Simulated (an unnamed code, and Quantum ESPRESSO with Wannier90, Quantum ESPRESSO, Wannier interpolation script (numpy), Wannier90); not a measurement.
# ZrIr in the unnamed code and in Quantum ESPRESSO with Wannier90

Aim: run one cell of ZrIr through two programs and see how far the Hall conductivities agree.

Calculated with the unnamed code, and Quantum ESPRESSO with Wannier90; PBE, plane waves, spinors with spin–orbit coupling; Wannier interpolation.

## 1. Set-up

Symmetry: Pm-3m, No. 221, cubic system. The conventional cell has a = 3.318 Å, b = 3.318 Å, c = 3.318 Å, α = 90.00°, β = 90.00°, γ = 90.00°. Zr has 8 Ir at 2.87 Å nearest. Ir has 8 Zr at 2.87 Å nearest. Farther neighbours are not listed.

The cell is taken from the Crystallography Open Database. 

## 2. Self-consistent run, the unnamed code

Without spin–orbit coupling the spin Hall conductivity of a non-magnetic crystal vanishes, so the run uses two-component states. It also sets the energy scale for the windows of the Wannier step. A path through the zone is solved too, as a test for the model.

The input, input.yaml:

```yaml
crystal:
  lattice:
    - [3.318, 0.0, 0.0]
    - [0.0, 3.318, 0.0]
    - [0.0, 0.0, 3.318]
  atoms:
    - { symbol: Zr, position: [0.5, 0.5, 0.5] }
    - { symbol: Ir, position: [0.0, 0.0, 0.0] }
kpoints:
  mp_grid: { grid: [6, 6, 6] }
  band_path:
    path:
      - [0.0, 0.0, 0.0]
      - [0.0, 0.5, 0.0]
      - [0.5, 0.5, 0.0]
      - [0.0, 0.0, 0.0]
      - [0.5, 0.5, 0.5]
      - [0.0, 0.5, 0.0]
    npoints: 15
scf:
  occupations: { method: fermi_dirac, width: 0.05 }
  n_extra_bands: 25
  max_iter: 120
hamiltonian:
  xc: pbe
  pseudopotentials: { kind: nc_fr }
magnetization:
  noncollinear: true
  spin_orbit: true
basis:
  ecutwfc: 740.0
output:
  write_bands: true
  eigenvalues: true
checkpoint:
  write: ck
```

Command:

```sh
dft run input.yaml --threads 2 --pin off --max-ram 6144MiB --backend cpu --events-out ev --progress --plain --runs-dir out
```

Numbers of over 12 decimals in the logs are rounded to 6 here.

The program printed:

```text
Warning: basis.ecutwfc = 740 eV is below the records' recommended 925.187132 eV, and the density's cutoff is lower with it unless basis.ecutrho_ratio is high enough to keep the records' density cutoff: compare with a run at a higher cutoff
scf.n_extra_bands = 25 over 29 filled bands (N_el = 29.0): the run solves 54 bands
Engine: dft, aarch64-unknown-linux-gnu
Pseudopotentials: kind: nc_fr
[...]
k-point 0: bands = [... 25 lower, 16.6365, 17.2544, 17.2544, 20.5374, 20.5374, 20.5374, 20.5374, 23.3095, ... 21 higher]
  k-point 1: bands = [... 25 lower, 16.7018, 17.2885, 17.2885, 19.9547, 19.9547, 20.6819, 20.6819, 21.7530, ... 21 higher]
  k-point 2: bands = [... 25 lower, 16.8042, 17.4997, 17.4997, 18.6970, 18.6970, 19.9574, 19.9574, 20.3875, ... 21 higher]
  k-point 19: bands = [... 25 lower, 16.9837, 16.9837, 16.9837, 18.6921, 18.6921, 18.6921, 18.6921, 21.9938, ... 21 higher]
[key lines of the parts left out:]
SCF converged after 7 iterations
Magnetization: |M| = 0.0000 μB,  M = (+0.0000, +0.0000, +0.0000) μB
Free energy (F): -4518.040472 eV
Fermi energy:    19.049499 eV
```

Elapsed: 29 s, on 2 threads of Arm Neoverse V1, shared host; peak memory 0.54 GiB.

This step gave:

```yaml
fermi_energy: 19.05 eV
```

The run, held to time reversal, converged; its Fermi energy lies at 19.05 eV on this program's zero.

The cutoff lies under the one recommended for these potentials, to save time; total energies need not be converged at it.

## 3. Wannier functions

The dense sums are done on a tight-binding model made from this coarse mesh. The frozen window covers the Fermi energy, where the model has to be best; the outer window reaches high to give the trial orbitals states to project on.

Trial orbitals: Zr 5s, Zr 5p, Zr 4d, Ir 6s, Ir 6p and Ir 5d (36 spinor functions). The windows are counted from the Fermi energy of the run before: outer to 35.9 eV above it, frozen to 3.0 eV.

input.yaml, the sections that differ from step 2:

```yaml
kpoints:
  mp_grid: { grid: [6, 6, 6] }
checkpoint:
  read: ck
  post_process_only: true
output:
  wannier:
    kmesh: [4, 4, 4]
    projections:
      - { species: Zr, l: s, shell: 5 }
      - { species: Zr, l: p, shell: 5 }
      - { species: Zr, l: d, shell: 4 }
      - { species: Ir, l: s, shell: 6 }
      - { species: Ir, l: p, shell: 6 }
      - { species: Ir, l: d, shell: 5 }
    seedname: w
    disentanglement: { window: [10.92, 54.92], frozen_window: [10.92, 22.05] }
# crystal, scf, hamiltonian, magnetization, basis: as in step 2
```

The program printed:

```text
[...]
Zr: the file doesn't list 5p, so it is added from the neutral free atom
Ir: the file doesn't list 6p, so it is added from the neutral free atom
[...]
Crystal: 2 atoms, lattice volume = 36.528 Å³
Basis set: ecut = 740 eV, 1743 PW (Γ)
Bands: 54, of which v1, the nominal top of the filled ones, is band 29 counted from 1 (28 counted from 0)
Symmetry: 48 space group operations + 48 with time reversal
[...]
--- Band table (eV; the first three rows and the last of 20) ---
  k-point 0: bands = [... 25 lower, 16.6365, 17.2544, 17.2544, 20.5374, 20.5374, 20.5374, 20.5374, 23.3095, ... 21 higher]
  k-point 1: bands = [... 25 lower, 16.7018, 17.2885, 17.2885, 19.9547, 19.9547, 20.6819, 20.6819, 21.7530, ... 21 higher]
  k-point 2: bands = [... 25 lower, 16.8042, 17.4997, 17.4997, 18.6970, 18.6970, 19.9574, 19.9574, 20.3875, ... 21 higher]
  k-point 19: bands = [... 25 lower, 16.9837, 16.9837, 16.9837, 18.6921, 18.6921, 18.6921, 18.6921, 21.9938, ... 21 higher]
[key lines of the parts left out:]
Magnetization: |M| = 0.0000 μB,  M = (+0.0000, +0.0000, +0.0000) μB
Free energy (F): -4518.040472 eV
Fermi energy:    19.049499 eV
```

The job ended after 58 s (2 threads; peak memory 0.81 GiB).

The run warns that some states missed the solver's threshold; the test on the path below shows whether that reached the model.

The run wrote the overlaps, projections and energies for the next step.

## 4. Berry-phase sums

Now the model is summed over the zone. Several meshes show the convergence; the finer ones use the symmetry of the state to skip equivalent points.

A script picks the subspace from the projections, lowers the spread by a short descent, and takes spin and orbital operators from the orthonormalised projections. Pairs of states closer than 0.02 eV are damped in the spin and orbital sums (the key broadening serves the optics alone). Meshes are rounded to multiples of the Wannier mesh, and the results are averaged over the point group, which imposes its zeros and equalities. The tops of the windows are set anew from the energies on the Wannier mesh. 

The input, berry.in:

```
seed = w
model = projections
fermi_energy = 19.04950
temperature = 300
threads = 2
electrons = 13
meshes = 24 24 24  52 52 52  76 76 76
reduce_mesh = true
outer_window = 10.92 53.82
frozen_window = 10.92 22.05
subspace_iterations = 15
spread_steps = 150
start = atomic
broadening = 0.1
bands_file = bands.tsv
path = 0 0 0  0 0.5 0  0.5 0.5 0  0 0 0  0.5 0.5 0.5  0 0.5 0
check_window = 1.5
```

Command:

```sh
python berry.py berry.in
```

The program printed:

```text
Wannier interpolation of Berry-phase quantities

 bands 88, functions 36, k-points 64 (4 4 4), neighbours 6
 states in the outer window: 60 to 70; frozen: 16 to 22
 subspace: Omega_I = 35.1878 A^2 after 15 iterations; least singular value of the projections 4.64e-02; spread descent 41 steps; share on the trial orbitals 0.9838
 total spread 56.5629 A^2
   n      centre (A)                     spread (A^2)
   1    1.6590    1.6590    1.6590     1.8678
   2    1.6590    1.6590    1.6590     1.8678
   3    1.6590    1.6590    1.6590     2.4436
   4    1.6590    1.6590    1.6590     2.4436
   5    1.6590    1.6590    1.6590     2.4440
   6    1.6590    1.6590    1.6590     2.4440
[...]
sums are averaged over 96 operations of the point group (48 with time reversal)
 Fermi level of the model for 13 electrons at 300 K: 19.2027 eV (+153 meV from the typed one)

 bands on the path within 1.5 eV of the Fermi level: miss against the run's own, r.m.s. 19.7 meV, largest 80 meV (844 levels)
 model ready after 11 s

 anomalous Hall conductivity at the Fermi level (S/cm)
   mesh            T = 0: yz          zx          xy    |  T: yz          zx          xy       seconds   points summed
   24   24   24          0.0         0.0         0.0  |         0.0         0.0         0.0      18.9     13824
   52   52   52          0.0         0.0         0.0  |         0.0         0.0         0.0       8.1      5376
   76   76   76          0.0         0.0         0.0  |         0.0         0.0         0.0      20.4     14080
 mesh 24 24 24: spin Hall z:xy x:yz y:zx     583.2     583.2     583.2; orbital    2267.0    2267.0    2267.0; Nernst   0.000   0.000   0.000
 mesh 52 52 52: spin Hall z:xy x:yz y:zx     585.6     585.6     585.6; orbital    2265.9    2265.9    2265.9; Nernst   0.000   0.000   0.000
 mesh 76 76 76: spin Hall z:xy x:yz y:zx     585.7     585.7     585.7; orbital    2267.6    2267.6    2267.6; Nernst   0.000   0.000   0.000
 largest part removed by the averaging on the shifted mesh 24 24 24 (noise of model and mesh): ahc 0, shc 4, ohc 13

 at the Fermi level, T = 300 K: states below 13.000, density of states 2.019 /eV a cell
[...]
plasma energies xx yy zz (eV):    6.608    6.608    6.608
[...]
spin Hall conductivity ((hbar/e) S/cm); rows current, columns field
   x         0.0        0.0        0.0
             0.0        0.0      585.7
             0.0     -585.7        0.0
   y         0.0        0.0     -585.7
             0.0        0.0        0.0
           585.7        0.0        0.0
   z         0.0      585.7        0.0
          -585.7        0.0        0.0
             0.0        0.0        0.0
 orbital (atom-centred) Hall conductivity ((hbar/e) S/cm); rows current, columns field
   x         0.0        0.0        0.0
             0.0        0.0     2267.6
             0.0    -2267.6        0.0
   y         0.0        0.0    -2267.6
             0.0        0.0        0.0
          2267.6        0.0        0.0
   z         0.0     2267.6        0.0
         -2267.6        0.0        0.0
             0.0        0.0        0.0
[...]
done after 58 s
```

Elapsed: 59 s, on 2 threads; peak memory 0.34 GiB; 1.8 min of CPU time.

Counting electrons on the dense mesh moves the Fermi energy by +153 meV from the typed one; the mesh and smearing of the self-consistent run and the miss of the model all enter. All sums of the script use the moved value.

The model follows the run's bands within 1.5 eV of the Fermi energy to 20 meV r.m.s. and 80 meV at worst, inside the 50 and 400 meV that were set as limits.

On the meshes from coarse to fine the spin Hall component z:xy at 300 K reads 583, 586 and 586 (hbar/e) S/cm. The last step changes it by under 1 %, so at the Fermi energy the sum has settled for this model.

T = 300 K, mesh [76, 76, 76]. Table of spin Hall conductivity, z:xy = x:yz = y:zx by shift of the Fermi energy, zero at the neutral filling:

```
shift of the Fermi energy (eV)  spin Hall conductivity, z:xy = x:yz = y:zx ((hbar/e) S/cm)
                         -1.50                                                         321
                         -1.40                                                         308
                         -1.30                                                         301
                         -1.20                                                         300
                         -1.10                                                         307
                         -1.00                                                         326
                         -0.90                                                         367
                         -0.80                                                         445
                         -0.65                                                         746
                         -0.55                                                        1061
                         -0.45                                                        1149
                         -0.35                                                         956
                         -0.25                                                         809
                         -0.15                                                         699
                         -0.05                                                         613
                          0.00                                                         586
                          0.05                                                         565
                          0.15                                                         542
                          0.25                                                         532
                          0.35                                                         523
                          0.45                                                         520
                          0.55                                                         515
                          0.65                                                         489
                          0.80                                                         401
                          0.90                                                         438
                          1.00                                                         522
                          1.10                                                         663
                          1.20                                                         822
                          1.30                                                         910
                          1.40                                                         664
                          1.50                                                         431
```

## 5. SCF on spinors, Quantum ESPRESSO

The second program starts from the same cell.

The input, scf.in:

```
&control
  calculation = 'scf', prefix = 'w', outdir = './tmp', pseudo_dir = './pseudo'
/
&system
  ibrav = 0, nat = 2, ntyp = 2
  ecutwfc = 58
  occupations = 'smearing', smearing = 'fd', degauss = 0.003675
  nbnd = 55
  noncolin = .true., lspinorb = .true.
/
&electrons
  conv_thr = 1e-09, mixing_beta = 0.4, mixing_mode = 'plain', electron_maxstep = 100
/
CELL_PARAMETERS angstrom
 3.31800000 0.00000000 0.00000000
 0.00000000 3.31800000 0.00000000
 0.00000000 0.00000000 3.31800000
ATOMIC_SPECIES
 Zr 1.0 Zr.upf
 Ir 1.0 Ir.upf
ATOMIC_POSITIONS crystal
 Zr 0.50000000 0.50000000 0.50000000
 Ir 0.00000000 0.00000000 0.00000000
K_POINTS automatic
 6 6 6 0 0 0
```

Command:

```sh
OMP_NUM_THREADS=1 mpirun -n 2 pw.x -nk 2 -in scf.in > scf.out
```

The program printed:

```text
[excerpt: banner, timings and solver notes left out]
Program PWSCF v.7.5 starts
     bravais-lattice index     =            0
     lattice parameter (alat)  =       6.2701  a.u.
     unit-cell volume          =     246.5050 (a.u.)^3
     number of atoms/cell      =            2
     number of atomic types    =            2
     number of electrons       =        29.00
     number of Kohn-Sham states=           55
[...]
Called by electrons:
     Called by c_bands:
     Called by *egterg:
     Called by h_psi:
     General routines
     Parallel routines
=------------------------------------------------------------------------------=
   JOB DONE.
=------------------------------------------------------------------------------=
=------------------------------------------------------------------------------=
   JOB DONE.
=------------------------------------------------------------------------------=
[key lines of the parts left out:]
!    total energy              =    -332.07102285 Ry
the Fermi energy is    19.0499 ev
convergence has been achieved in   9 iterations
```

Read from the output:

```yaml
fermi_energy: 19.05 eV
```

The run, held to time reversal, converged; its Fermi energy lies at 19.05 eV on this program's zero.

## 6. States on the Wannier mesh

This interface needs every point of a uniform mesh, without symmetry, and many empty states for the outer window.

The input, nscf.in:

```
&control
  calculation = 'nscf', prefix = 'w', outdir = './tmp', pseudo_dir = './pseudo', verbosity = 'low'
/
&system
  ibrav = 0, nat = 2, ntyp = 2
  ecutwfc = 58
  occupations = 'smearing', smearing = 'fd', degauss = 0.003675
  nbnd = 90
  noncolin = .true., lspinorb = .true.
  nosym = .true., noinv = .true.
/
&electrons
  conv_thr = 1e-09, mixing_beta = 0.4, mixing_mode = 'plain', electron_maxstep = 100, diago_full_acc = .true.
/
CELL_PARAMETERS angstrom
 3.31800000 0.00000000 0.00000000
 0.00000000 3.31800000 0.00000000
 0.00000000 0.00000000 3.31800000
ATOMIC_SPECIES
 Zr 1.0 Zr.upf
 Ir 1.0 Ir.upf
ATOMIC_POSITIONS crystal
 Zr 0.50000000 0.50000000 0.50000000
 Ir 0.00000000 0.00000000 0.00000000
K_POINTS crystal
64
 0.0000000000 0.0000000000 0.0000000000 0.01562500
 0.0000000000 0.0000000000 0.2500000000 0.01562500
 0.0000000000 0.0000000000 0.5000000000 0.01562500
 ... (the rest of the uniform mesh)
```

Command:

```sh
OMP_NUM_THREADS=1 mpirun -n 2 pw.x -nk 2 -in nscf.in > nscf.out
```

The program printed:

```text
[excerpt: banner, timings and solver notes left out]
[banner, memory and clock lines left out]
     bravais-lattice index     =            0
     lattice parameter (alat)  =       6.2701  a.u.
     unit-cell volume          =     246.5050 (a.u.)^3
     number of atoms/cell      =            2
     number of atomic types    =            2
     number of electrons       =        29.00
     number of Kohn-Sham states=           90
     kinetic-energy cutoff     =      58.0000  Ry
     charge density cutoff     =     232.0000  Ry
[...]
38.3800  38.3800  43.7506  43.7506  43.9908  43.9908  44.1635  44.1635
    45.6221  45.6221  46.1218  46.1218  46.5955  46.5955  46.8276  46.8276
    49.7374  49.7374  49.7406  49.7406  54.1670  54.1670  54.5302  54.5302
    54.9255  54.9255  56.9242  56.9242  57.0114  57.0114  58.2323  58.2323
    58.4513  58.4513
     the Fermi energy is    18.8931 ev
     (compare with:    19.0499 eV, computed in scf)
     XML data file, pseudopotentials, collected wavefunctions
```

Hardware: 2 MPI ranks.

## 7. Overlaps, projections and spin matrices

Overlaps between neighbouring points give spreads and the position operator; the spin matrices serve the spin current.

The input, pw2wan.in:

```
&inputpp
  outdir = './tmp', prefix = 'w', seedname = 'w'
  write_mmn = .true., write_amn = .true., write_spn = .true., spn_formatted = .true.
/
```

Command:

```sh
OMP_NUM_THREADS=1 mpirun -n 2 pw2wannier90.x -in pw2wan.in > pw2wannier90.out
```

The program printed:

```text
[excerpt: banner, timings and solver notes left out]
[banner, memory and clock lines left out]
     Reading nscf_save data
     ./tmp/w.save/
     IMPORTANT: XC functional enforced from input :
     Exchange-correlation= PBE
                           (   1   4   3   4   0   0   0)
     Any further DFT definition will be discarded
     Please, verify this is what you really want
     Reading collected, re-writing distributed wavefunctions
      Spin CASE ( non-collinear )
  Wannier mode is: standalone
  -----------------
  *** Reading nnkp
  -----------------
[...]
0.500000    0.500000    0.500000  1  1  1    1.000000
[... cut ...]
  *** Compute  A projections
  Number of local k points =       64
  AMN calculated
  ---------------
  *** Compute  M
  ---------------
  Number of local k points =       64
  MMN calculated
  ------------------
  *** Compute  Spin
  ------------------
  Number of local k points =       64
  SPIN calculated
  *** Orbital terms are not computed
  *** SHC terms are not computed
  ----------------
  *** Write bands
  ----------------
  *** Plot info is not printed
  *** Parity info is not printed
  ------------
  *** Stop pp
  ------------
     Internal routines:
     Internal routines:
```

Hardware: 2 MPI ranks.

[end of part 1 of 2]

[Logs and program files are shortened in this print: banners, set-up blocks, solver, clock and traceback lines can be left out without a mark of their own.]

[Logs are printed without paths, hosts, clocks, repeated set-up lines and the standing remarks that a program may print on its own settings, such as how far it seeks lower states.]

[Hosts, paths, dates, database ids (printed as entryN), source tags and the programs' standing remarks are cut or masked in the printed files.]

[Where a cell is said to come from a database of computed structures, the database is the Materials Project.]

[Lattice constants of own cells that a recipe calls measured were typed without a cited source.]
